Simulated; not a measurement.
# Charge state −1 of V_O in ZnO (P6_3mc), part 2 of 2

Aim: the structure, spin and electronic states of V_O in ZnO (P6_3mc) with charge −1. The model is a cell of 32 host atoms with 1 O taken out.

Plane-wave PAW DFT, r2SCAN; relaxation and single points of a defect supercell at fixed charge in a uniform background.

So far: Starting point; Geometry, r2SCAN.

## 3. Single point

Level of this step: plane-wave PAW DFT, r2SCAN; single point of a charged defect supercell on the structure relaxed with r2SCAN; PAW set soft_1.

Defect states can disperse in a cell of this size, so the energy is taken again at a 2×2×2 shifted mesh, on the relaxed structure. This run also reports how far each state near the gap is spread, and the spin density at the nuclei.

The sampling is now a 2×2×2 shifted mesh.

File qm1_M1.point/input.yaml:

```yaml
crystal:
  checkpoint: "../qm1_M1.relax.run"
  host: checkpoint
total_charge: -1
basis:
  ecutwfc: 500
  xc_grid: 2
hamiltonian:
  xc: r2scan
  pseudopotentials: { kind: paw, paw: { folder: soft_1 } }
kpoints:
  mp_grid: { grid: [2, 2, 2], shift: [0.5, 0.5, 0.5] }
magnetization:
  spin_polarized: true
  initial_magnetization: 1
  spin_locking: { lock_magnetization: hard }
scf:
  occupations: { method: fermi_dirac, width: 0.01 }
  max_iter: 60
output:
  forces: true
  eigenvalues: true
  charged_corrections:
    epsilon: [5.3, 5.3, 5.34]
    static_epsilon: [10.07, 10.07, 10.93]
    defect_position: [0.333333, 0.666667, 0.439946]
  eigenstates: { localisation: true }
  populations: true
  efg: {}
checkpoint:
  read: "../qm1_M1.relax.run"
  write: "../qm1_M1.point.run"
  compress: false
  write_wavefunctions: false
  write_every: 100000
```

Launch:

```console
$ dft run input.yaml --threads 4 --pin off --max-ram 7536MiB --backend cpu --events-out ev --progress --plain --runs-dir out
```

Numbers of over 12 decimals in the logs are rounded to 6 here.

The log of the run:

```text
[...]
crystal.checkpoint: the structure is that of <dir>, a `relax` run, at its step 6: its result, under r2scan at a charge of -1 e; 31 atoms read, 0 with a starting moment; crystal.structure_sha256 for this input is
[...]
Crystal: 31 atoms, lattice volume = 377.888 Å³
Basis set: ecut = 500 eV, 9573 PW (Γ), exchange–correlation on 96×96×160 points (8 copies of the dense FFT grid, shifted against one another)
Bands: 173, of which v1, the nominal top of the filled ones, is band 142 counted from 1 (141 counted from 0)
Symmetry: 1 space group operations
[...]
k-points: 4 of 8 (time reversal used)
[...]
Stability of the state it starts from, as read at its close in the collinear treatment: not read, because the mixer in use, unlike msr1, does not test its closes by its own steps (another_mixer); its run was given moments
Starting moments: Σ|m| = 1 μB on 31 of 31 sites; this step starts from the density that it was given
[...]
SCF iter  14: F=-61739.160382 eV  HF=-61739.160382 eV  |F-HF|=1.54e-8  |Δ(HF+E_count)|=   1.50e-9  Δρ=1.32e-6 (↑1.32e-6 ↓1.20e-6)  dr2=1.09e-8  dr2_τ=5.77e-11  dr2_m=8.22e-11  M=1.000 μB ∫|m|=1.035 μB  ethr=1.07e-11  ⟨swp⟩=3.0  Hψ=3559  notcnv=0
SCF 1 converged in 14 iterations: F = -61739.160382 eV  dr2 = 1.09e-8
[...]
this state was not tested for a lower state beside it, because the mixer in use, unlike msr1, does not test its closes by its own steps (another_mixer; see scf.mixing.algorithm and scf.lower_state_search)
SCF converged after 14 iterations
Magnetization: 1.0000 μB (142.0000 up, 141.0000 down)
Absolute magnetization: 1.0503 μB (∫|ρ↑−ρ↓|, with the PAW one-centre terms)
[...]
Per-site moments (μB) at R_I (Å): [(0.00264951, 0.815920), (0.0036972, 0.810333), (0.035401, 0.817916), [... 28 left out ...]
Free energy (F): -61739.160382 eV
[...]
Internal energy: -61739.160382 eV  (E = F + TS)
E sigma→0 (E₀):  -61739.160382 eV
Fermi energy:    9.359390 (↑ 9.695490, ↓ 8.038232) eV
[...]
--- Forces (eV/Å), atoms counted from 1 ---
  atom   1  Zn    -0.01481304     0.00224244    -0.15325190
  atom   2  Zn     0.06839158    -0.02439971    -0.12515547
  [... 1 atom left out ...]
  atom   4  O     -0.08649581     0.06048749     0.38196880
  [... 1 atom left out ...]
  atom   6  Zn     0.20705073    -0.12525634     0.41622644
  [... 1 atom left out ...]
  atom   8  O      0.01068817    -0.01671100    -0.31703642
  atom   9  Zn     0.07760618     0.15648827    -0.45924503
  [... 1 atom left out ...]
  atom  11  O      0.09414606    -0.10446417     0.28324762
  [... 1 atom left out ...]
  atom  13  Zn    -0.29446537     0.03493473     0.22698138
  [... 1 atom left out ...]
  atom  15  O      0.13192949    -0.00277003    -0.35922012
  [... 11 atoms left out ...]
  atom  27  O     -0.00082155     0.06194841     0.25266546
  [... 1 atom left out ...]
  atom  29  Zn     0.31403084    -0.14967119     0.18144352
  [... 1 atom left out ...]
  atom  31  O     -0.05606096    -0.00386859    -0.42490241
  max |Σ_I F_I| component: 2.85e-3 eV/Å
--- PAW observables at the nuclei: V_zz in 10²¹ V/m², potentials from the cell's mean, atoms counted from 1 ---
  [... 6 lines on atoms farther from the defect left out ...]
  atom   4  O  V_zz =    +1.490921   η = 0.6870   by run symmetry: allowed
            electrostatic potential = -623.852701 V   contact ρ = 2156.432097 e/Å³   contact ρ_s (e/Å³): all electrons +0.928338, valence +0.931263
  [... 2 lines on atoms farther from the defect left out ...]
  atom   6  Zn V_zz =    -1.758819   η = 0.5824   by run symmetry: allowed
[...]
atom   8  O  V_zz =    +1.445150   η = 0.6827   by run symmetry: allowed
[...]
atom   9  Zn V_zz =    +1.147554   η = 0.6844   by run symmetry: allowed
[...]
atom  11  O  V_zz =    +1.757072   η = 0.6101   by run symmetry: allowed
[...]
atom  13  Zn V_zz =    -0.588228   η = 0.4037   by run symmetry: allowed
[...]
atom  15  O  V_zz =    +1.516680   η = 0.6788   by run symmetry: allowed
[...]
atom  27  O  V_zz =    +1.676497   η = 0.4481   by run symmetry: allowed
[...]
atom  29  Zn V_zz =    -1.949477   η = 0.3561   by run symmetry: allowed
[...]
atom  31  O  V_zz =    +1.403119   η = 0.8908   by run symmetry: allowed
[...]
F Makov-Payne    = n/a  (the rows are of the electrons' constant alone; dft place-levels tells what screens the charge)
[...]
--- Band table (eV; the first three rows and the last of 8) ---
[...]
[... further k-points left out ...]
--- Löwdin populations: 31 sites ---
  site symbol       q [e]    m [muB]
     0     Zn     10.5612     0.0268
     1     Zn     10.5527     0.0289
  [... 1 atom left out ...]
     3      O      7.3265     0.0241
  [... 1 atom left out ...]
     5     Zn     10.8407     0.0843
  [... 1 atom left out ...]
     7      O      7.3310     0.0187
     8     Zn     10.8427     0.0300
  [... 1 atom left out ...]
    10      O      7.3289     0.0186
  [... 1 atom left out ...]
    12     Zn     10.7992     0.0192
  [... 1 atom left out ...]
    14      O      7.3305     0.0164
  [... 11 atoms left out ...]
    26      O      7.3259     0.0197
  [... 1 atom left out ...]
    28     Zn     10.8428     0.1097
  [... 1 atom left out ...]
    30      O      7.3330     0.0231
  spilling = 0.010770 (of n_electrons = 283.000000)
```

It took 89 s on 4 threads of Arm Neoverse V1, shared host; peak memory 2.1 GiB.

The column dr2 measures how far the density is from self-consistency, as an energy; F and HF (Harris–Foulkes) agree once it is small.

Under r2SCAN at a 2×2×2 shifted mesh the largest force component on this structure is 0.46 eV/Å, so it isn't at rest in these settings.

From eigenstates.tsv, first k-point; energies on the run's zero. The participation number counts the atoms that a state is spread over, of 31; bands count from 0.

| spin | band | energy (eV) | occupation | participation | largest share on | share |
| --- | --- | --- | --- | --- | --- | --- |
| down | 135 | 5.885 | 1.00 | 24.0 | O7 | 0.07 |
| down | 136 | 5.905 | 1.00 | 19.9 | O14 | 0.12 |
| down | 137 | 5.969 | 1.00 | 23.1 | O19 | 0.08 |
| down | 138 | 6.186 | 1.00 | 24.1 | O23 | 0.07 |
| down | 139 | 6.260 | 1.00 | 19.9 | O22 | 0.09 |
| down | 140 | 6.696 | 1.00 | 13.6 | Zn9 | 0.12 |
| down | 141 | 9.640 | 0.00 | 14.5 | Zn29 | 0.16 |
| down | 142 | 10.408 | 0.00 | 15.0 | Zn13 | 0.15 |
| down | 143 | 10.506 | 0.00 | 18.5 | Zn6 | 0.11 |
| down | 144 | 11.170 | 0.00 | 23.6 | Zn9 | 0.09 |
| down | 145 | 11.904 | 0.00 | 25.8 | Zn28 | 0.06 |
| up | 136 | 5.875 | 1.00 | 20.0 | O14 | 0.12 |
| up | 137 | 5.931 | 1.00 | 23.5 | O19 | 0.08 |
| up | 138 | 6.152 | 1.00 | 24.2 | O23 | 0.07 |
| up | 139 | 6.221 | 1.00 | 19.7 | O22 | 0.09 |
| up | 140 | 6.594 | 1.00 | 14.3 | Zn6 | 0.11 |
| up | 141 | 9.309 | 1.00 | 12.3 | Zn29 | 0.17 |
| up | 142 | 10.315 | 0.00 | 15.8 | Zn13 | 0.15 |
| up | 143 | 10.413 | 0.00 | 17.8 | Zn6 | 0.11 |
| up | 144 | 11.030 | 0.00 | 24.7 | Zn9 | 0.08 |
| up | 145 | 11.822 | 0.00 | 26.3 | Zn28 | 0.06 |
| up | 146 | 11.934 | 0.00 | 22.9 | Zn10 | 0.08 |

Under r2SCAN at the first k-point of a 2×2×2 shifted mesh, the highest filled state is spin up, spread over 12 of 31 atoms, and the lowest empty one, 0.33 eV above it, is spin down, spread over 14 of 31 atoms.

Valence electrons by atom (Löwdin), nearest atoms first, with the excess over far atoms of the same element, which can also hold differences between inequivalent host sites (the log counts sites from 0):

| atom | distance from the centre (Å) | electrons | excess |
| --- | --- | --- | --- |
| Zn9 | 1.64 | 10.843 | 0.289 |
| Zn13 | 1.73 | 10.799 | 0.245 |
| Zn6 | 1.74 | 10.841 | 0.287 |
| Zn29 | 1.77 | 10.843 | 0.289 |
| O27 | 3.10 | 7.326 | -0.003 |
| O8 | 3.14 | 7.331 | 0.002 |
| O11 | 3.15 | 7.329 | 0.000 |
| O15 | 3.15 | 7.331 | 0.002 |

The atoms' spheres hold 0.39 of the 1 μB, none over 0.04 μB.

Isotropic hyperfine couplings from the contact spin densities (Fermi contact term with core polarisation, no dipolar part), the largest:

| atom | isotope | distance from the centre (Å) | contact spin density (e/Å³) | A (MHz) |
| --- | --- | --- | --- | --- |
| Zn29 | 67Zn | 1.77 | 5.92 | 246.0 |
| Zn6 | 67Zn | 1.74 | 4.79 | 198.9 |
| O18 | 17O | 3.23 | 1.74 | -156.0 |
| O4 | 17O | 3.21 | 0.928 | -83.4 |
| O31 | 17O | 3.20 | 0.720 | -64.7 |
| O22 | 17O | 6.10 | 0.714 | -64.1 |
| O7 | 17O | 6.10 | 0.691 | -62.1 |
| Zn9 | 67Zn | 1.64 | 1.48 | 61.6 |
| O19 | 17O | 4.55 | 0.681 | -61.2 |
| O30 | 17O | 6.12 | 0.678 | -60.9 |

From the caveats of place-levels on the r2SCAN run of this state at a 2×2×2 shifted mesh, each cut to its opening words:

- charge −1 (1 μB): it parts from the run at its places by a charge that spreads by about 2 Å along one vector (1 Å or more is wide), by its potential at epsilon [5.3, 5.3, 5.34], [...]
- charge −1 (1 μB): a band-filling correction moves a carrier to the host's band edge, which changes its energy by -1.478 eV
- charge −1 (1 μB): its alignment with the host at atomic sites is doubtful: the mean over the far sites moves by -0.2790 eV from their farther parts to their nearer, more than [...]
- charge −1 (1 μB): the host's ions (past the first shell or, of a walk that freed a part, those that it held) aren't shown at rest: they stand up to 0.108 Å off their sites, 1.54 [...]
- charge −1 (1 μB): its displacements don't fall off away from the defect: farther atoms stand 0.046 Å off the host's places
- charge −1 (1 μB): flagged: stability check not made

## 4. Results

```json
{
 "charge": "−1",
 "total moment": "1.00 μB, locked in the input",
 "energy gained in the first finished relaxation of this state as set up": "1.12 eV, from the randomly displaced start",
 "largest displacement from the ideal sites": "0.35 Å",
 "atoms nearest to the centre": "Zn 1.64, Zn 1.73, Zn 1.74, Zn 1.77, O 3.10, O 3.14, O 3.15, O 3.15 Å",
 "highest filled state at the first k-point": "spin up, spread over 12 of 31 atoms",
 "lowest empty state at the first k-point": "0.33 eV above it, spin down, spread over 14 of 31 atoms"
}
```

In words: At charge −1 the cell relaxes by 1.12 eV from its start (a figure that depends in part on that start) in its first finished relaxation; after the last one (r2SCAN) atoms stand up to 0.35 Å from the ideal sites; at the first k-point the highest filled state is spread over 12 of 31 atoms and the lowest empty one lies 0.33 eV above it. place-levels (r2SCAN) holds charge −1 at 1 μB, and puts (0/−1) at 1.52 eV (with band filling) above the valence top, with a gap of 1.23 eV. The energy fell by 1.118 eV from the randomly displaced start; against the sites as typed, Zn9 ends farthest off, by 0.35 Å, once the mean shift is taken out. Against a neutral run at the same places, place-levels reads the difference in charge as wide (2.04 Å where it is widest against the cell, wide from 0.97 Å); the carrier so read can be that of either run. Under r2SCAN at a 2×2×2 shifted mesh, the place-levels run that reads this state adds a band-filling term of -1.48 eV, which it does where it finds carriers beyond a band edge of the host. Under r2SCAN the spin or a carrier reads as spread out; as far as it is, those hyperfine couplings shrink as the cell grows and aren't those of a centre alone. Limits: the images are only 6.5 Å apart; r2SCAN makes the gap too small and tends to spread out bound carriers; force components of up to 0.46 eV/Å remain in a run at the final settings.

[Logs are printed without paths, hosts, clocks, repeated set-up lines and the standing remarks that a program may print on its own settings, such as how far it seeks lower states.]

[Hosts, paths, dates, database ids (printed as entryN), source tags and the programs' standing remarks are cut or masked in the printed files.]

[A defect's name tells the site on which it was built; relaxed atoms can leave that site.]

[For some hosts the program warned that the k-mesh of the response run may be too coarse for force constants and the static dielectric constant; such warnings are not shown here.]
